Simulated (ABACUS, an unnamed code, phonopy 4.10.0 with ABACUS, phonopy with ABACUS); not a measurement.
Entries from a set of simulations; values are calculated unless marked as measured.

CsPbBr3 (Pm-3m): converging finite-displacement phonons. Symmetry: Pm-3m, No. 221, cubic system. The conventional cell has a = 5.870 Å, b = 5.870 Å, c = 5.870 Å, α = 90.00°, β = 90.00°, γ = 90.00°. Cs has 12 Br at 4.15 Å nearest. Pb has 6 Br at 2.94 Å nearest. Nearest to Br lie 2 Pb at 2.94 Å and 4 Cs at 4.15 Å. Farther neighbours and most contacts between anions are not listed. The calculation used DFT LDA, scalar-relativistic, plane waves, PseudoDojo norm-conserving pseudopotentials (and 1 further level or step) in the unnamed code, ABACUS 3.10.1 and phonopy 4.10.0 with ABACUS 3.10.1, with X LDA, P PseudoDojo norm-conserving, cutoff 48 Ry, smearing width 0.002 Ry, 4×4×4 k-mesh, 1×1×1 supercell, displacement 0.001 Å, n displaced cells 3 in one of its runs. The highest and lowest optical mode, ABACUS LDA PseudoDojo 48, shift 0.001 A are 91 and -28 cm⁻¹, the highest and lowest optical mode, ABACUS LDA PseudoDojo 48, shift 0.005 A are 92 and -29 cm⁻¹ and the highest and lowest optical mode, ABACUS LDA PseudoDojo 48, shift 0.05 A are 93 and -29 cm⁻¹. The highest and lowest optical mode, ABACUS LDA PseudoDojo 48, shift 0.1 A are 95 and -29 cm⁻¹. The highest and lowest optical mode, ABACUS LDA PseudoDojo 48, shift 0.2 A are 104 and -27 cm⁻¹ and the highest optical zone-centre mode (no LO-TO term) (first level) is 91.3 cm⁻¹. It took 7 runs. No other member stays within 1 cm⁻¹ of the first run. With ABACUS LDA the optical modes of CsPbBr3 at the zone centre run from 28i to 91 cm⁻¹, so the structure is a saddle point at this level. Without the LO-TO term the highest polar mode is the transverse one. Every level has imaginary modes at the zone centre, so this structure is a saddle point. These are harmonic frequencies in the cell as listed, which was not relaxed: anharmonic shifts and linewidths are left out, and soft modes can hang on that cell. Spin-orbit coupling is left out, which can matter for the heavy elements here.

```xyz
5
Lattice="5.8700 0.0000 0.0000 0.0000 5.8700 0.0000 0.0000 0.0000 5.8700" Properties=species:S:1:pos:R:3 pbc="T T T"
Cs    0.0000    0.0000    0.0000
Pb    2.9350    2.9350    2.9350
Br    0.0000    2.9350    2.9350
Br    2.9350    0.0000    2.9350
Br    2.9350    2.9350    0.0000
```

[Host names and launcher messages were left out of these logs when they were recorded.]

[Logs are printed without paths, hosts, clocks, repeated set-up lines and the standing remarks that a program may print on its own settings, such as how far it seeks lower states.]

[Hosts, paths, dates, database ids (printed as entryN), source tags and the programs' standing remarks are cut or masked in the printed files.]
